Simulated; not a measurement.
# V_O (−1) in a 80-atom cell of Al2O3 (R-3c), part 2 of 2

Wanted: the geometry of V_O at charge −1 in Al2O3 (R-3c), and the states that it brings. We take a cell of 80 host atoms with 1 O taken out.

Plane-wave PAW DFT, PBEsol; relaxation and single points of a defect supercell at fixed charge in a uniform background.

So far: The structure; Relaxing the atoms, PBEsol.

## (2) Relaxing the atoms, PBEsol (continued)

Level of this step: plane-wave PAW DFT, PBEsol; relaxation of all atoms of a defect supercell at fixed charge in a uniform background; PAW set soft_1.

The steps of the relaxation:

```
step  energy less that of the first step (eV)  largest force component (eV/Å)
   1                                   0.0000                          1.6692
   2                                  -1.2734                          1.1585
   3                                  -2.2664                          0.2117
   4                                  -2.2924                          0.1820
   5                                  -2.3228                          0.2670
   6                                  -1.7103                          2.0427
   7                                  -2.3372                          0.1968
   8                                  -2.3143                          0.3957
   9                                  -2.3553                          0.0833
  10                                  -2.3141                          0.3152
  11                                  -2.3579                          0.0531
  12                                  -2.3591                          0.0204
  13                                  -2.3591                          0.0153
```

Relaxation steps 6, 8, 10 were tried and not accepted.

The atoms that moved most (Å, from the sites as typed, ahead of the random displacement, the mean shift of all atoms taken out):

```
atom      dx      dy      dz  length
Al41  -0.058  -0.141  -0.055   0.162
 Al2   0.146  -0.020   0.051   0.156
 O57   0.054  -0.017   0.111   0.124
 O18  -0.012  -0.054  -0.109   0.122
Al52  -0.065   0.047  -0.005   0.081
Al53  -0.006   0.077   0.009   0.078
 O47  -0.008   0.032  -0.048   0.059
 O64  -0.023   0.020   0.045   0.054
```

The largest force component ends at 0.0153 eV/Å, within the tolerance of 0.02 eV/Å. The energy fell by 2.36 eV, counted from the randomly displaced start.

Neighbours of the ideal centre at the end:

```
atom  distance (Å)
Al41         1.674
 Al2         1.677
Al52         1.895
Al53         1.902
 O16         2.471
 O79         2.475
 O18         2.702
 O57         2.707
 O56         2.711
 O45         2.711
 O64         2.743
 O47         2.746
```

## (3) Levels and charges at this geometry

Defect states can disperse in a cell of this size, so the energy is taken again at a 2×2×2 shifted mesh, on the relaxed structure. This run also reports how far each state near the gap is spread, and the spin density at the nuclei.

The sampling is now a 2×2×2 shifted mesh.

Contents of qm1_M1.point/input.yaml:

```yaml
crystal:
  checkpoint: "../qm1_M1.relax.run"
  host: checkpoint
total_charge: -1
basis:
  ecutwfc: 420
  xc_grid: 2
hamiltonian:
  xc: pbesol
  pseudopotentials: { kind: paw, paw: { folder: soft_1 }, xc_functional: pbe }
kpoints:
  mp_grid: { grid: [2, 2, 2], shift: [0.5, 0.5, 0.5] }
magnetization:
  spin_polarized: true
  initial_magnetization: 1
  spin_locking: { lock_magnetization: hard }
scf:
  occupations: { method: fermi_dirac, width: 0.01 }
  max_iter: 60
output:
  forces: true
  eigenvalues: true
  charged_corrections:
    epsilon: [3.29, 3.29, 3.26]
    static_epsilon: [9.66, 9.66, 11.75]
    defect_position: [0.625, 0.277916, 0.472084]
  eigenstates: { localisation: true }
  populations: true
  efg: {}
checkpoint:
  read: "../qm1_M1.relax.run"
  write: "../qm1_M1.point.run"
  compress: false
  write_wavefunctions: false
  write_every: 100000
```

The run is started by

```bash
> dft run input.yaml --threads 4 --pin off --max-ram 7536MiB --backend cpu --events-out ev --progress --plain --runs-dir out
```

Numbers of over 12 decimals in the logs are rounded to 6 here.

Log:

```text
[...]
crystal.checkpoint: the structure is that of <dir>, a `relax` run, at its step 13: its result, under pbesol at a charge of -1 e; 79 atoms read, 0 with a starting moment; crystal.structure_sha256 for this input is
[...]
Crystal: 79 atoms, lattice volume = 654.364 Å³
Basis set: ecut = 420 eV, 12761 PW (Γ), exchange–correlation on 144×144×144 points (8 copies of the dense FFT grid, shifted against one another)
Bands: 269, of which v1, the nominal top of the filled ones, is band 190 counted from 1 (189 counted from 0)
Symmetry: 1 space group operations
[...]
k-points: 4 of 8 (time reversal used)
[...]
Starting moments: Σ|m| = 1 μB on 79 of 79 sites; this step starts from the density that it was given
[...]
iter 1 solved again at ethr=5.55e-6 eV; its pass at ethr=3.10e-3 eV (dr2=2.10e-2 eV) is discarded
[...]
SCF iter   8: F=-43250.091546 eV  HF=-43250.091546 eV  |F-HF|=3.83e-9  |Δ(HF+E_count)|=   2.17e-9  Δρ=5.56e-7 (↑5.56e-7 ↓5.13e-7)  dr2=5.26e-9  dr2_m=6.74e-11  M=1.000 μB ∫|m|=1.048 μB  ethr=5.95e-12  ⟨swp⟩=3.0  Hψ=4272  notcnv=0
SCF 1 converged in 8 iterations: F = -43250.091546 eV  dr2 = 5.26e-9
[...]
SCF converged after 8 iterations
Stability checked in part: among states of this total moment the steps that led to this state did not find it unstable. No probe was made; neither looks for a lower state of another moment (fixed_total_moment; see scf.lower_state_search)
Magnetization: 1.0000 μB (190.0000 up, 189.0000 down)
Absolute magnetization: 1.0503 μB (∫|ρ↑−ρ↓|, with the PAW one-centre terms)
[...]
Per-site moments (μB) at R_I (Å): [(0.000532411, 0.752841), (0.044271, 0.773535), (0.000673173, 0.755616), [... 76 left out ...]
Free energy (F): -43250.091546 eV
[...]
Internal energy: -43250.091546 eV  (E = F + TS)
E sigma→0 (E₀):  -43250.091546 eV
Fermi energy:    14.804794 (↑ 14.887361, ↓ 12.797593) eV
[...]
--- Forces (eV/Å), atoms counted from 1 ---
  atom   1  Al     0.01718983    -0.03794493     0.05631806
  atom   2  Al     0.07801983    -0.07552432     0.04978768
  [... 13 atoms left out ...]
  atom  16  O      0.01658009    -0.10606812     0.00897358
  [... 1 atom left out ...]
  atom  18  O     -0.04689020    -0.07850434    -0.22191259
  [... 22 atoms left out ...]
  atom  41  Al     0.02867869    -0.13672443    -0.05086231
  [... 3 atoms left out ...]
  atom  45  O      0.00118022     0.00848069    -0.02929965
  [... 6 atoms left out ...]
  atom  52  Al    -0.13986094     0.07508143     0.13390651
  atom  53  Al     0.00219091     0.18487001    -0.13489098
  [... 2 atoms left out ...]
  atom  56  O     -0.01209064     0.00061719     0.03383618
  atom  57  O      0.09534552     0.00523117     0.23044014
  [... 21 atoms left out ...]
  atom  79  O      0.08920431    -0.06169147    -0.01237392
  max |Σ_I F_I| component: 4.81e-6 eV/Å
--- PAW observables at the nuclei: V_zz in 10²¹ V/m², potentials from the cell's mean, atoms counted from 1 ---
  [... 2 lines on atoms farther from the defect left out ...]
  atom   2  Al V_zz =    -2.669447   η = 0.5014   by run symmetry: allowed
            electrostatic potential = -1232.978807 V   contact ρ = 10086.082890 e/Å³   contact ρ_s (e/Å³): all electrons +3.794485, valence +3.869076
  [... 26 lines on atoms farther from the defect left out ...]
  atom  16  O  V_zz =    -4.066288   η = 0.3272   by run symmetry: allowed
[...]
atom  18  O  V_zz =    -3.012328   η = 0.1529   by run symmetry: allowed
[...]
atom  41  Al V_zz =    -2.670888   η = 0.5167   by run symmetry: allowed
[...]
atom  45  O  V_zz =    -3.578331   η = 0.4002   by run symmetry: allowed
[...]
atom  52  Al V_zz =    -1.409866   η = 0.5263   by run symmetry: allowed
[...]
atom  53  Al V_zz =    -1.478060   η = 0.5076   by run symmetry: allowed
[...]
atom  56  O  V_zz =    -3.556635   η = 0.4014   by run symmetry: allowed
[...]
atom  57  O  V_zz =    -3.000809   η = 0.1349   by run symmetry: allowed
[...]
atom  79  O  V_zz =    -4.087927   η = 0.3354   by run symmetry: allowed
[...]
F Makov-Payne    = n/a  (the rows are of the electrons' constant alone; dft place-levels tells what screens the charge)
[...]
--- Band table (eV; the first three rows and the last of 8) ---
[...]
[... further k-points left out ...]
--- Löwdin populations: 79 sites ---
  site symbol       q [e]    m [muB]
     0     Al      1.7441     0.0009
     1     Al      2.0974     0.1759
  [... 13 atoms left out ...]
    15      O      6.7827     0.0063
  [... 1 atom left out ...]
    17      O      6.8030     0.0588
  [... 22 atoms left out ...]
    40     Al      2.0961     0.1720
  [... 3 atoms left out ...]
    44      O      6.7868     0.0084
  [... 6 atoms left out ...]
    51     Al      1.9590     0.1381
    52     Al      1.9609     0.1449
  [... 2 atoms left out ...]
    55      O      6.7868     0.0087
    56      O      6.8035     0.0601
  [... 21 atoms left out ...]
    78      O      6.7828     0.0070
  spilling = 0.008219 (of n_electrons = 379.000000)
```

Run time: 54 s. Hardware: 4 threads of Intel Xeon 6975P-C (Granite Rapids), shared host; peak memory 3.8 GiB; 3.4 min of CPU time.

Reading the cycles: dr2 is the Hartree energy of the density residual (eV), the measure of convergence; HF is the Harris–Foulkes estimate of the energy, which meets the free energy F at convergence.

Under PBEsol at a 2×2×2 shifted mesh the largest force component on this structure is 0.23 eV/Å, so it isn't at rest in these settings.

From eigenstates.tsv, first k-point; energies on the run's zero. The participation number counts the atoms that a state is spread over, of 79; bands count from 0.

```
spin  band  energy (eV)  occupation  participation  largest share on  share
down   183        7.715        1.00           39.6               O25   0.06
down   184        7.741        1.00           36.4               O57   0.06
down   185        7.786        1.00           25.1               O57   0.09
down   186        7.907        1.00           33.5               O57   0.06
down   187        7.938        1.00           39.6                O7   0.05
down   188       10.520        1.00            8.9              Al41   0.20
down   189       14.973        0.00           70.3              Al53   0.03
down   190       15.582        0.00           14.4               Al2   0.14
down   191       15.744        0.00           12.0              Al41   0.14
down   192       15.898        0.00           15.7              Al41   0.14
down   193       16.560        0.00           72.8              Al52   0.03
  up   184        7.727        1.00           37.9                O7   0.07
  up   185        7.760        1.00           25.5                O7   0.09
  up   186        7.893        1.00           35.6               O57   0.05
  up   187        7.927        1.00           41.1                O7   0.05
  up   188       10.134        1.00            9.5              Al41   0.19
  up   189       14.570        1.00           13.6               Al2   0.14
  up   190       15.138        0.00           63.0               Al2   0.05
  up   191       15.591        0.00           11.5              Al41   0.15
  up   192       15.745        0.00           15.3              Al41   0.14
  up   193       16.498        0.00           75.7              Al52   0.02
  up   194       17.273        0.00           76.6               O47   0.02
```

Under PBEsol at the first k-point of a 2×2×2 shifted mesh, the highest filled state is spin up, spread over 14 of 79 atoms, and the lowest empty one, 0.40 eV above it, is spin down, spread over 70 of 79 atoms.

Löwdin populations of the atoms near the centre, and their excess over far atoms of the same element, which can also hold differences between inequivalent host sites (the log counts sites from 0):

```
atom  distance from the centre (Å)  electrons  excess
Al41                          1.67      2.096   0.353
 Al2                          1.68      2.097   0.355
Al52                          1.89      1.959   0.216
Al53                          1.90      1.961   0.218
 O16                          2.47      6.783  -0.003
 O79                          2.48      6.783  -0.003
 O18                          2.70      6.803   0.017
 O57                          2.71      6.803   0.018
```

The largest moments in the atoms' spheres: O57 0.05, O18 0.05, Al2 0.04, Al41 0.04, Al53 0.03, Al52 0.03 μB.

Isotropic hyperfine couplings from the contact spin densities (Fermi contact term with core polarisation, no dipolar part), the largest:

```
atom  isotope  distance from the centre (Å)  contact spin density (e/Å³)  A (MHz)
 Al2     27Al                          1.68                         3.79    655.4
Al41     27Al                          1.67                         3.67    634.8
Al53     27Al                          1.90                         2.06    356.0
Al52     27Al                          1.89                         1.94    334.8
 O57      17O                          2.71                         1.70   -153.0
 O18      17O                          2.70                         1.68   -150.5
Al13     27Al                          4.31                        0.370     63.9
Al14     27Al                          4.31                        0.366     63.1
 O47      17O                          2.75                        0.496    -44.6
 O64      17O                          2.74                        0.473    -42.5
```

From the caveats of place-levels on the PBEsol run of this state at a 2×2×2 shifted mesh, each cut to its opening words:

- charge −1 (1 μB): a band-filling correction moves a carrier to the host's band edge, which changes its energy by -0.242 eV
- charge −1 (1 μB): its displacements don't fall off away from the defect: farther atoms stand 0.013 Å off the host's places

## (4) What came out

```
charge                                                                 : −1
total moment                                                           : 1.00 μB, locked in the input
energy gained in the first finished relaxation of this state as set up : 2.36 eV, from the randomly displaced start
largest displacement from the ideal sites                              : 0.16 Å
atoms nearest to the centre                                            : Al 1.67, Al 1.68, Al 1.89, Al 1.90, O 2.47, O 2.48 Å
highest filled state at the first k-point                              : spin up, spread over 14 of 79 atoms
lowest empty state at the first k-point                                : 0.40 eV above it, spin down, spread over 70 of 79 atoms
```

What this shows: At charge −1 the cell relaxes by 2.36 eV from its start (a figure that depends in part on that start) in its first finished relaxation; after the last one (PBEsol) atoms stand up to 0.16 Å from the ideal sites; at the first k-point the highest filled state is spread over 14 of 79 atoms and the lowest empty one lies 0.40 eV above it. place-levels (PBEsol) holds charge −1 at 1 μB, and puts (0/−1) at 6.86 eV (with band filling) above the valence top, with a gap of 6.60 eV. The energy fell by 2.359 eV from the randomly displaced start; against the sites as typed, Al41 ends farthest off, by 0.16 Å, once the mean shift is taken out. Against a neutral run at the same places, place-levels reads the difference in charge as narrow (1.31 Å where it is widest against the cell, wide from 1.34 Å); the carrier so read can be that of either run. Under PBEsol at a 2×2×2 shifted mesh, the place-levels run that reads this state adds a band-filling term of -0.24 eV, which it does where it finds carriers beyond a band edge of the host. What this leaves open: PBEsol makes the gap too small and tends to spread out bound carriers; force components of up to 0.23 eV/Å remain in a run at the final settings.

[Logs are printed without paths, hosts, clocks, repeated set-up lines and the standing remarks that a program may print on its own settings, such as how far it seeks lower states.]

[Hosts, paths, dates, database ids (printed as entryN), source tags and the programs' standing remarks are cut or masked in the printed files.]

[A defect's name tells the site on which it was built; relaxed atoms can leave that site.]

[For some hosts the program warned that the k-mesh of the response run may be too coarse for force constants and the static dielectric constant; such warnings are not shown here.]
